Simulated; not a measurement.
# GaAs (F-43m): V_Ga-H2, q = −1

Aim: the structure, spin and electronic states of V_Ga-H2 in GaAs (F-43m) with charge −1. The model is a cell of 64 host atoms with 1 Ga taken out and 2 H put in.

Program: an electronic-structure code. Level of theory: plane-wave PAW DFT, PBE; relaxation and single points of a defect supercell at fixed charge in a uniform background. Results are calculated unless marked as measured.

## 1. The starting structure

The cell holds 65 atoms: 31 Ga, 32 As and 2 H. Cell: a = 11.487 Å, b = 11.487 Å, c = 11.487 Å, α = 90.0°, β = 90.0°, γ = 90.0°. It derives from GaAs (space group F-43m). Nearest the centre at fractional (0.500, 0.500, 0.500): H64 at 0.93 Å, H65 at 0.93 Å, As46 at 2.49 Å, As8 at 2.49 Å, As53 at 2.49 Å, As31 at 2.49 Å, Ga19 at 4.06 Å, Ga27 at 4.06 Å. The cell carries charge −1.

Known beforehand: the electronic dielectric constant, 15.80, and the static one, 18.01, from a response run on this crystal (DFPT, PBE) at that run's own cell.

The cell's shortest repeat is 11.5 Å.

The run is spin-polarised, with the moment locked to 2 μB.

## 2. Geometry, PBE

Random displacements of about 0.05 Å break the site symmetry at the start, so that the relaxation can reach a distorted minimum if there is one. Forces are taken at the zone centre alone. The cell holds 1 electron more than the neutral one, with a uniform background that keeps it neutral on the whole. The moment is locked at 2 μB to get this spin state; other moments, where tried, are runs of their own.

Contents of qm1_M2.relax_smeared/input.yaml:

```yaml
crystal:
  lattice:
    - [11.48698958, 0.0, 0.0]
    - [0.0, 0.0, -11.48698958]
    - [0.0, 11.48698958, 0.0]
  atoms:
    - { symbol: Ga, position: [0.0, 0.0, 0.0] }
    - { symbol: Ga, position: [0.0, 0.25, 0.25] }
    - { symbol: Ga, position: [0.25, 0.0, 0.25] }
    - { symbol: Ga, position: [0.25, 0.25, 0.0] }
    - { symbol: As, position: [0.125, 0.125, 0.375] }
    - { symbol: As, position: [0.125, 0.375, 0.125] }
    - { symbol: As, position: [0.375, 0.125, 0.125] }
    - { symbol: As, position: [0.375, 0.375, 0.375] }
    - { symbol: Ga, position: [0.0, 0.0, 0.5] }
    - { symbol: Ga, position: [0.0, 0.25, 0.75] }
    - { symbol: Ga, position: [0.25, 0.0, 0.75] }
    - { symbol: Ga, position: [0.25, 0.25, 0.5] }
    - { symbol: As, position: [0.125, 0.125, 0.875] }
    - { symbol: As, position: [0.125, 0.375, 0.625] }
    - { symbol: As, position: [0.375, 0.125, 0.625] }
    - { symbol: As, position: [0.375, 0.375, 0.875] }
    - { symbol: Ga, position: [0.0, 0.5, 0.0] }
    - { symbol: Ga, position: [0.0, 0.75, 0.25] }
    - { symbol: Ga, position: [0.25, 0.5, 0.25] }
    - { symbol: Ga, position: [0.25, 0.75, 0.0] }
    - { symbol: As, position: [0.125, 0.625, 0.375] }
    - { symbol: As, position: [0.125, 0.875, 0.125] }
    - { symbol: As, position: [0.375, 0.625, 0.125] }
    - { symbol: As, position: [0.375, 0.875, 0.375] }
    - { symbol: Ga, position: [0.0, 0.5, 0.5] }
    - { symbol: Ga, position: [0.0, 0.75, 0.75] }
    - { symbol: Ga, position: [0.25, 0.5, 0.75] }
    - { symbol: Ga, position: [0.25, 0.75, 0.5] }
    - { symbol: As, position: [0.125, 0.625, 0.875] }
    - { symbol: As, position: [0.125, 0.875, 0.625] }
    - { symbol: As, position: [0.375, 0.625, 0.625] }
    - { symbol: As, position: [0.375, 0.875, 0.875] }
    - { symbol: Ga, position: [0.5, 0.0, 0.0] }
    - { symbol: Ga, position: [0.5, 0.25, 0.25] }
    - { symbol: Ga, position: [0.75, 0.0, 0.25] }
    - { symbol: Ga, position: [0.75, 0.25, 0.0] }
    - { symbol: As, position: [0.625, 0.125, 0.375] }
    - { symbol: As, position: [0.625, 0.375, 0.125] }
    - { symbol: As, position: [0.875, 0.125, 0.125] }
    - { symbol: As, position: [0.875, 0.375, 0.375] }
    - { symbol: Ga, position: [0.5, 0.0, 0.5] }
    - { symbol: Ga, position: [0.5, 0.25, 0.75] }
    - { symbol: Ga, position: [0.75, 0.0, 0.75] }
    - { symbol: Ga, position: [0.75, 0.25, 0.5] }
    - { symbol: As, position: [0.625, 0.125, 0.875] }
    - { symbol: As, position: [0.625, 0.375, 0.625] }
    - { symbol: As, position: [0.875, 0.125, 0.625] }
    - { symbol: As, position: [0.875, 0.375, 0.875] }
    - { symbol: Ga, position: [0.5, 0.5, 0.0] }
    - { symbol: Ga, position: [0.5, 0.75, 0.25] }
    - { symbol: Ga, position: [0.75, 0.5, 0.25] }
    - { symbol: Ga, position: [0.75, 0.75, 0.0] }
    - { symbol: As, position: [0.625, 0.625, 0.375] }
    - { symbol: As, position: [0.625, 0.875, 0.125] }
    - { symbol: As, position: [0.875, 0.625, 0.125] }
    - { symbol: As, position: [0.875, 0.875, 0.375] }
    - { symbol: Ga, position: [0.5, 0.75, 0.75] }
    - { symbol: Ga, position: [0.75, 0.5, 0.75] }
    - { symbol: Ga, position: [0.75, 0.75, 0.5] }
    - { symbol: As, position: [0.625, 0.625, 0.875] }
    - { symbol: As, position: [0.625, 0.875, 0.625] }
    - { symbol: As, position: [0.875, 0.625, 0.625] }
    - { symbol: As, position: [0.875, 0.875, 0.875] }
    - { symbol: H, position: [0.453034, 0.453034, 0.453034] }
    - { symbol: H, position: [0.453034, 0.546966, 0.546966] }
  host:
    repeats: [2, 2, 2]
    atoms:
      - { symbol: Ga, position: [0.0, 0.0, 0.0] }
      - { symbol: Ga, position: [0.0, 0.5, 0.5] }
      # ... 6 more atoms of the perfect host
total_charge: -1
basis:
  ecutwfc: 420
  xc_grid: 2
hamiltonian:
  xc: pbe
kpoints:
  mp_grid: { grid: [1, 1, 1] }
magnetization:
  spin_polarized: true
  initial_magnetization: 2
  spin_locking: { lock_magnetization: hard }
scf:
  occupations: { method: fermi_dirac, width: 0.01 }
  max_iter: 80
output:
  forces: true
  charged_corrections:
    epsilon: 15.8
    static_epsilon: 18.01
    defect_position: [0.5, 0.5, 0.5]
relax:
  f_tol: 0.01
  max_steps: 80
  random_displacement: { amplitude: 0.05, seed: 3714 }
checkpoint:
  write: "../qm1_M2.relax_smeared.run"
  compress: false
  write_wavefunctions: true
  write_every: 100000
```

Run with:

```sh
$ dft run input.yaml --threads 4 --pin off --max-ram 14131MiB --backend cpu --events-out ev --progress --plain --runs-dir out
```

Numbers of over 12 decimals in the logs are rounded to 6 here.

Output:

```text
[... repeated set-up lines and file paths are left out, and long positions are rounded to six places ...]
Engine: dft, aarch64-unknown-linux-gnu
Pseudopotentials: kind: paw
Pseudopotential: Ga, paw, valence charge 13, recommended cutoff 420 eV (normal), Ga.paw
Pseudopotential: As, paw, valence charge 15, recommended cutoff 420 eV (normal), As.paw
Pseudopotential: H, paw, valence charge 1, recommended cutoff 420 eV (normal), H.paw
Functional definition: PBE
  parameter kappa = 0.804
  parameter beta = 0.066725
  exchange = pbe_x(kappa = kappa, mu = beta*pi^2/3)
  correlation = pbe_c(beta = beta)
Crystal: 65 atoms, lattice volume = 1515.719 Å³
Basis set: ecut = 420 eV, 29423 PW (Γ), exchange–correlation on 160×160×160 points (8 copies of the dense FFT grid, shifted against one another)
Bands: 533, of which v1, the nominal top of the filled ones, is band 443 counted from 1 (442 counted from 0)
Symmetry: 1 space group operations
k-points: 1
Non-local potential: Ga, projectors of the file, l = 0: 2, l = 1: 2, l = 2: 3, l = 3: 1
Non-local potential: As, projectors of the file, l = 0: 2, l = 1: 2, l = 2: 3, l = 3: 1
Non-local potential: H, projectors of the file, l = 0: 2, l = 1: 1
PAW form: soft (Blöchl's): semilocal exchange-correlation on the pseudo side does not see the compensation charge
PAW one-centre angular grid: Ga, 590 points (default); XC on 64 Gauss nodes
PAW one-centre angular grid: As, 590 points (default); XC on 64 Gauss nodes
PAW one-centre angular grid: H, 110 points (default); XC on 64 Gauss nodes
Initial density: superposition of atomic densities (chi_scale 0.1, normalization cell)
Starting moments: Σ|m| = 2 μB on 65 of 65 sites
Initial wavefunctions: pseudopotential atomic-orbital guess
Functional: x = pbe(κ = 0.804, μ = 0.219515), c = pbe(β = 0.066725)
iter 1 solved again at ethr=2.61e-3 eV; its pass at ethr=3.10e-3 eV (dr2=2.31e1 eV) is discarded
SCF iter   1: F=—  HF=-272712.199574 eV  |F-HF|=—  |Δ(HF+E_count)|=         —  Δρ=1.86e-2 (↑1.86e-2 ↓1.83e-2)  dr2=2.32e1  dr2_m=1.19e-1  M=2.000 μB ∫|m|=2.092 μB  β_m=0.30  ethr=2.61e-3  ⟨swp⟩=1.0  Hψ=4715  notcnv=0
preconditioner: auto → Resta (q_TF=auto, 2.495 Å⁻¹)  ε∞=3.7  [insulator: Δε(μ)=0.171 eV  Ē_g=13.763 eV  σ=0.010 eV  W_gap=1.00  n_scr=388 (ndim 8)  ℏωp=22.7 eV  f_vac=0.007  D(μ)=0.04/eV (n_scr^D=0)  ε∞_Penn≈3.7]
spin=Collinear: Resta preconditioning applied to the charge; magnetization (m = ρ↑ − ρ↓) channel mixes plain (no charge-response kernel on spin).
SCF iter   2: F=—  HF=-272709.123863 eV  |F-HF|=—  |Δ(HF+E_count)|=    3.08e0  Δρ=1.37e-2 (↑1.36e-2 ↓1.37e-2)  dr2=1.10e1  dr2_m=6.70e-2  M=2.000 μB ∫|m|=2.106 μB  β_m=0.58  ethr=2.61e-3  ⟨swp⟩=2.0  Hψ=1245  notcnv=0
SCF iter   3: F=—  HF=-272707.579122 eV  |F-HF|=—  |Δ(HF+E_count)|=    1.54e0  Δρ=3.78e-3 (↑3.78e-3 ↓3.65e-3)  dr2=1.03e0  dr2_m=1.40e-3  M=2.000 μB ∫|m|=2.152 μB  β_m=0.56  ethr=1.24e-3  ⟨swp⟩=2.5  Hψ=1541  notcnv=0  defer=170
SCF iter   4: F=—  HF=-272707.431355 eV  |F-HF|=—  |Δ(HF+E_count)|=   1.48e-1  Δρ=1.24e-3 (↑1.24e-3 ↓1.21e-3)  dr2=1.34e-1  dr2_m=2.68e-4  M=2.000 μB ∫|m|=2.184 μB  β_m=0.75  ethr=1.16e-4  ⟨swp⟩=2.5  Hψ=1493  notcnv=0  defer=170
SCF iter   5: F=—  HF=-272707.496525 eV  |F-HF|=—  |Δ(HF+E_count)|=   6.52e-2  Δρ=3.58e-4 (↑3.38e-4 ↓3.58e-4)  dr2=1.50e-2  dr2_m=4.43e-5  M=2.000 μB ∫|m|=2.195 μB  β_m=0.72  ethr=1.52e-5  ⟨swp⟩=2.0  Hψ=1492  notcnv=0  defer=170
SCF iter   6: F=—  HF=-272707.505680 eV  |F-HF|=—  |Δ(HF+E_count)|=   9.15e-3  Δρ=1.98e-4 (↑1.88e-4 ↓1.98e-4)  dr2=4.03e-3  dr2_m=8.34e-6  M=2.000 μB ∫|m|=2.196 μB  β_m=0.76  ethr=1.69e-6  ⟨swp⟩=2.0  Hψ=1772  notcnv=0  defer=170
SCF iter   7: F=—  HF=-272707.509384 eV  |F-HF|=—  |Δ(HF+E_count)|=   3.70e-3  Δρ=7.77e-5 (↑7.22e-5 ↓7.77e-5)  dr2=6.55e-4  dr2_m=3.38e-6  M=2.000 μB ∫|m|=2.196 μB  β_m=0.74  ethr=4.54e-7  ⟨swp⟩=2.0  Hψ=1492  notcnv=0  defer=170
SCF iter   8: F=—  HF=-272707.510042 eV  |F-HF|=—  |Δ(HF+E_count)|=   6.58e-4  Δρ=3.33e-5 (↑3.33e-5 ↓3.14e-5)  dr2=4.88e-5  dr2_m=1.06e-7  M=2.000 μB ∫|m|=2.196 μB  β_m=0.78  ethr=7.39e-8  ⟨swp⟩=2.0  Hψ=1932  notcnv=0  defer=170
SCF iter   9: F=—  HF=-272707.510118 eV  |F-HF|=—  |Δ(HF+E_count)|=   7.59e-5  Δρ=6.43e-6 (↑6.43e-6 ↓6.18e-6)  dr2=2.41e-6  dr2_m=2.30e-8  M=2.000 μB ∫|m|=2.196 μB  β_m=0.78  ethr=2.82e-10  ⟨swp⟩=3.0  Hψ=3706  notcnv=0
SCF iter  10: F=-272707.510126 eV  HF=-272707.510125 eV  |F-HF|=8.86e-7  |Δ(HF+E_count)|=   6.44e-6  Δρ=2.84e-6 (↑2.81e-6 ↓2.84e-6)  dr2=4.52e-7  dr2_m=6.47e-9  M=2.000 μB ∫|m|=2.196 μB  ethr=2.72e-10  ⟨swp⟩=4.0  Hψ=2913  notcnv=0
SCF 1 converged in 10 iterations: F = -272707.510126 eV  dr2 = 4.52e-7
  greatest PAW one-centre occupation: 0.999 electrons in one spin orbital (limit 2), on the As atom at site 52 (counted from 0), in its partial waves of l = 2
relax step   1: F+E_penalty+E_count = -272707.51012561 eV  Δ(F+E_penalty+E_count) = +0.000e0 eV  max|allowed force component| = 8.951e-1 eV/Å  Δτ_max = 0.0000 Å  (10 SCF iters, dr2 threshold 2.50e-6 eV, accepted)
[... the SCF cycles and remarks between the steps are left out from here to the last step ...]
relax step   2: F+E_penalty+E_count = -272708.51405209 eV  Δ(F+E_penalty+E_count) = -1.004e0 eV  max|allowed force component| = 2.561e-1 eV/Å  Δτ_max = 0.1974 Å  (6 SCF iters, dr2 threshold 5.01e-5 eV, accepted)
relax step   3: F+E_penalty+E_count = -272708.61741491 eV  Δ(F+E_penalty+E_count) = -1.034e-1 eV  max|allowed force component| = 1.457e-1 eV/Å  Δτ_max = 0.1490 Å  (7 SCF iters, dr2 threshold 4.10e-6 eV, accepted)
relax step   4: F+E_penalty+E_count = -272708.64020869 eV  Δ(F+E_penalty+E_count) = -2.279e-2 eV  max|allowed force component| = 4.687e-2 eV/Å  Δτ_max = 0.0522 Å  (7 SCF iters, dr2 threshold 1.74e-6 eV, accepted)
relax step   5: F+E_penalty+E_count = -272708.64292334 eV  Δ(F+E_penalty+E_count) = -2.715e-3 eV  max|allowed force component| = 2.345e-2 eV/Å  Δτ_max = 0.0165 Å  (7 SCF iters, dr2 threshold 2.27e-7 eV, accepted)
SCF iter   1: F=—  HF=-272708.643555 eV  |F-HF|=—  |Δ(HF+E_count)|=         —  Δρ=6.98e-5 (↑5.80e-5 ↓6.98e-5)  dr2=1.83e-4  dr2_m=2.63e-6  M=2.000 μB ∫|m|=2.193 μB  β_m=0.30  ethr=1.88e-7  ⟨swp⟩=4.0  Hψ=2262  notcnv=0  defer=170
SCF iter   2: F=—  HF=-272708.643530 eV  |F-HF|=—  |Δ(HF+E_count)|=   2.52e-5  Δρ=5.05e-5 (↑4.23e-5 ↓5.05e-5)  dr2=7.76e-5  dr2_m=1.33e-6  M=2.000 μB ∫|m|=2.193 μB  β_m=0.61  ethr=2.07e-8  ⟨swp⟩=1.0  Hψ=1226  notcnv=0  defer=170
SCF iter   3: F=—  HF=-272708.643478 eV  |F-HF|=—  |Δ(HF+E_count)|=   5.22e-5  Δρ=9.90e-6 (↑9.03e-6 ↓9.90e-6)  dr2=9.29e-6  dr2_m=3.61e-8  M=2.000 μB ∫|m|=2.193 μB  β_m=0.61  ethr=8.76e-9  ⟨swp⟩=2.0  Hψ=1135  notcnv=0  defer=170
SCF iter   4: F=—  HF=-272708.643477 eV  |F-HF|=—  |Δ(HF+E_count)|=   7.25e-7  Δρ=2.58e-6 (↑2.26e-6 ↓2.58e-6)  dr2=4.50e-7  dr2_m=4.35e-9  M=2.000 μB ∫|m|=2.193 μB  β_m=0.64  ethr=1.05e-9  ⟨swp⟩=2.0  Hψ=1482  notcnv=0  defer=170
SCF iter   5: F=-272708.643477 eV  HF=-272708.643477 eV  |F-HF|=2.61e-8  |Δ(HF+E_count)|=   6.30e-8  Δρ=1.20e-6 (↑1.09e-6 ↓1.20e-6)  dr2=7.40e-8  dr2_m=7.10e-10  M=2.000 μB ∫|m|=2.193 μB  ethr=1.13e-11  ⟨swp⟩=4.0  Hψ=2864  notcnv=0
SCF 6 converged in 5 iterations: F = -272708.643477 eV  dr2 = 7.40e-8
relax step   6: F+E_penalty+E_count = -272708.64347735 eV  Δ(F+E_penalty+E_count) = -5.540e-4 eV  max|allowed force component| = 2.808e-3 eV/Å  Δτ_max = 0.0036 Å  (5 SCF iters, accepted)
NSCF: frozen V_eff on 1 k-points
the band table was solved once a step of the walk had ended and its energy, with any forces and stress, was formed, with the checks that follow a solve (3411 applications of the Hamiltonian). They found nothing against the state; [...]
SCF converged after 5 iterations
Magnetization: 2.0000 μB (444.0000 up, 442.0000 down)
Absolute magnetization: 2.0745 μB (∫|ρ↑−ρ↓|, with the PAW one-centre terms)
Spin contamination: 0.0018 ħ² per cell (⟨S²⟩ above its minimum at these occupations)
Per-site moments (μB) at R_I (Å): [(0.018227, 1.024513), (0.010103, 1.021174), (0.012508, 1.023299), [... 62 left out ...]
Free energy (F): -272708.643477 eV
Harris-Foulkes:  -272708.643477 eV  (|F-HF|=2.61e-8)
Internal energy: -272708.643467 eV  (E = F + TS)
E sigma→0 (E₀):  -272708.643472 eV
Entropy (-TS):   -0.000010 eV (-0.000 meV/atom)
Fermi energy:    7.674620 (↑ 7.999798, ↓ 7.555448) eV
--- Per-component energies (eV) ---
  E_band       = -10468.247597
  E_kinetic    = 6922.114100
  E_local      = -126880.070683  (includes V_loc(G=0)·N_el)
  E_nonlocal   = -8281.379496
  E_hartree    = 63739.036699
  E_xc         = -4691.189072
  E_vxc        = -4352.707554  (∫ρ·V_xc dr)
  E_paw        = -120399.073718  (= ΣΔE_a)
  E_vpaw       = -5354.276720  (= ΣTr[D̂ρ^β])
  E_aug_tail   = -0.005783  (compensation charges beyond the density's cutoff)
  E_ewald      = -83118.075514
  E_smearing   = -0.000010  (= −TS)
  E_closure    = 0.000000  (closes the sum)
  E_deformation_potential = -13.336241  (in the stress; not in F)
  Σ components = -272708.643477   (vs F -272708.643477, Δ=0.00e0)
--- Forces (eV/Å), atoms counted from 1 ---
  atom   1  Ga    -0.00150502     0.00044534     0.00031354
  atom   2  Ga    -0.00128521    -0.00026201    -0.00045417
  [... 5 atoms left out ...]
  atom   8  As     0.00082025     0.00002067    -0.00058463
  [... 10 atoms left out ...]
  atom  19  Ga    -0.00033787    -0.00096102     0.00021000
  [... 7 atoms left out ...]
  atom  27  Ga     0.00007752     0.00021860     0.00088407
  [... 3 atoms left out ...]
  atom  31  As    -0.00099430     0.00013808    -0.00027590
  [... 10 atoms left out ...]
  atom  42  Ga    -0.00034109    -0.00003401    -0.00075831
  [... 1 atom left out ...]
  atom  44  Ga    -0.00019072     0.00050728    -0.00063281
  [... 1 atom left out ...]
  atom  46  As     0.00076071    -0.00061983    -0.00083176
  [... 6 atoms left out ...]
  atom  53  As     0.00133228     0.00072198     0.00078073
  [... 10 atoms left out ...]
  atom  64  H      0.00089074     0.00049503    -0.00083510
  atom  65  H      0.00154098    -0.00098831     0.00078325
  max |Σ_I F_I| component: 8.44e-5 eV/Å
--- Charged-cell corrections in eV (Makov–Payne, q = -1.000 e, ε = 18.010) ---
  F (periodic)     = -272708.643477  (uncorrected; the corrections below are reported, never added to it)
  E_corr1          = +0.098743  (monopole, q²α_M/2εL)
  F Makov-Payne    = -272708.544734  (F + E_corr1; no measured alignment; for a localised charge, not one spread in a band: unchecked)
  no potential alignment in this run, which stands beside a crystal: run the host's input off dft write-host-input, and read the two finished runs by dft place-levels (neither reads a slab, a wire or a sheet, whose cell leaves a vacuum)
--- Band table (eV) ---
  k-point 0 ↑: bands = ["-27.8583", "-27.8582", "-27.8252", "-27.8251", [... 525 left out ...] "13.0714", "13.0880", "13.0889", "13.1086"]
  k-point 0 ↓: bands = ["-27.8532", "-27.8531", "-27.8188", "-27.8187", [... 525 left out ...] "13.0940", "13.1185", "13.1203", "13.1339"]
--- Relaxed structure (6 steps of the walk, 6 accepted, 0 SCFs on fresh bases) ---
  F+E_penalty+E_count = -272708.64347735 eV   max|allowed force component| = 2.808e-3 eV/Å
  atoms:
    - { symbol: Ga, position: [0.000319, 0.000722, -0.000148] }
    - { symbol: Ga, position: [-0.000168, 0.251241, 0.250407] }
    [... 5 atoms left out ...]
    - { symbol: As, position: [0.362872, 0.361708, 0.360871] }
    [... 10 atoms left out ...]
    - { symbol: Ga, position: [0.247479, 0.503762, 0.244171] }
    [... 7 atoms left out ...]
    - { symbol: Ga, position: [0.247451, 0.497690, 0.755588] }
    [... 3 atoms left out ...]
    - { symbol: As, position: [0.362871, 0.639689, 0.638854] }
    [... 10 atoms left out ...]
    - { symbol: Ga, position: [0.506486, 0.254835, 0.745734] }
    [... 1 atom left out ...]
    - { symbol: Ga, position: [0.747703, 0.256488, 0.504815] }
    [... 1 atom left out ...]
    - { symbol: As, position: [0.617903, 0.385115, 0.615460] }
    [... 6 atoms left out ...]
    - { symbol: As, position: [0.617884, 0.616286, 0.384295] }
    [... 10 atoms left out ...]
    - { symbol: H, position: [0.441065, 0.436784, 0.436023] }
    - { symbol: H, position: [0.441026, 0.564542, 0.563741] }
```

The job ended after 3.2 min (4 threads of Arm Neoverse V2, shared host; peak memory 4.5 GiB).

Step by step:

| step | energy less that of the first step (eV) | largest force component (eV/Å) |
| --- | --- | --- |
| 1 | 0.0000 | 0.8951 |
| 2 | -1.0039 | 0.2561 |
| 3 | -1.1073 | 0.1457 |
| 4 | -1.1301 | 0.0469 |
| 5 | -1.1328 | 0.0235 |
| 6 | -1.1334 | 0.0028 |

The atoms that moved most (Å, from the sites as typed, ahead of the random displacement, the mean shift of all atoms taken out):

| atom | dx | dy | dz | length |
| --- | --- | --- | --- | --- |
| H64 | -0.137 | -0.194 | 0.195 | 0.307 |
| H65 | -0.137 | 0.194 | -0.194 | 0.307 |
| As8 | -0.139 | -0.161 | 0.161 | 0.266 |
| As31 | -0.139 | 0.161 | -0.161 | 0.266 |
| As53 | -0.081 | 0.108 | 0.108 | 0.173 |
| As46 | -0.081 | -0.108 | -0.108 | 0.173 |
| Ga50 | 0.075 | 0.047 | 0.048 | 0.101 |
| Ga42 | 0.075 | -0.047 | -0.047 | 0.101 |

The largest force component ends at 0.0028 eV/Å, within the tolerance of 0.01 eV/Å. The energy fell by 1.13 eV, counted from the randomly displaced start.

Neighbours of the ideal centre at the end:

| atom | distance (Å) |
| --- | --- |
| H64 | 1.235 |
| H65 | 1.243 |
| As46 | 2.310 |
| As53 | 2.320 |
| As8 | 2.749 |
| As31 | 2.757 |
| Ga42 | 3.988 |
| Ga44 | 3.990 |
| Ga58 | 3.995 |
| Ga51 | 3.997 |
| Ga50 | 4.002 |
| Ga59 | 4.002 |

Neighbours of the added atoms: H64: As8 1.52, H65 2.08, As46 2.95 Å; H65: As31 1.52, H64 2.08, As46 2.95 Å.

(Part 1 of 2 ends here.)

[Logs are printed without paths, hosts, clocks, repeated set-up lines and the standing remarks that a program may print on its own settings, such as how far it seeks lower states.]

[Hosts, paths, dates, database ids (printed as entryN), source tags and the programs' standing remarks are cut or masked in the printed files.]

[A defect's name tells the site on which it was built; relaxed atoms can leave that site.]

[For some hosts the program warned that the k-mesh of the response run may be too coarse for force constants and the static dielectric constant; such warnings are not shown here.]
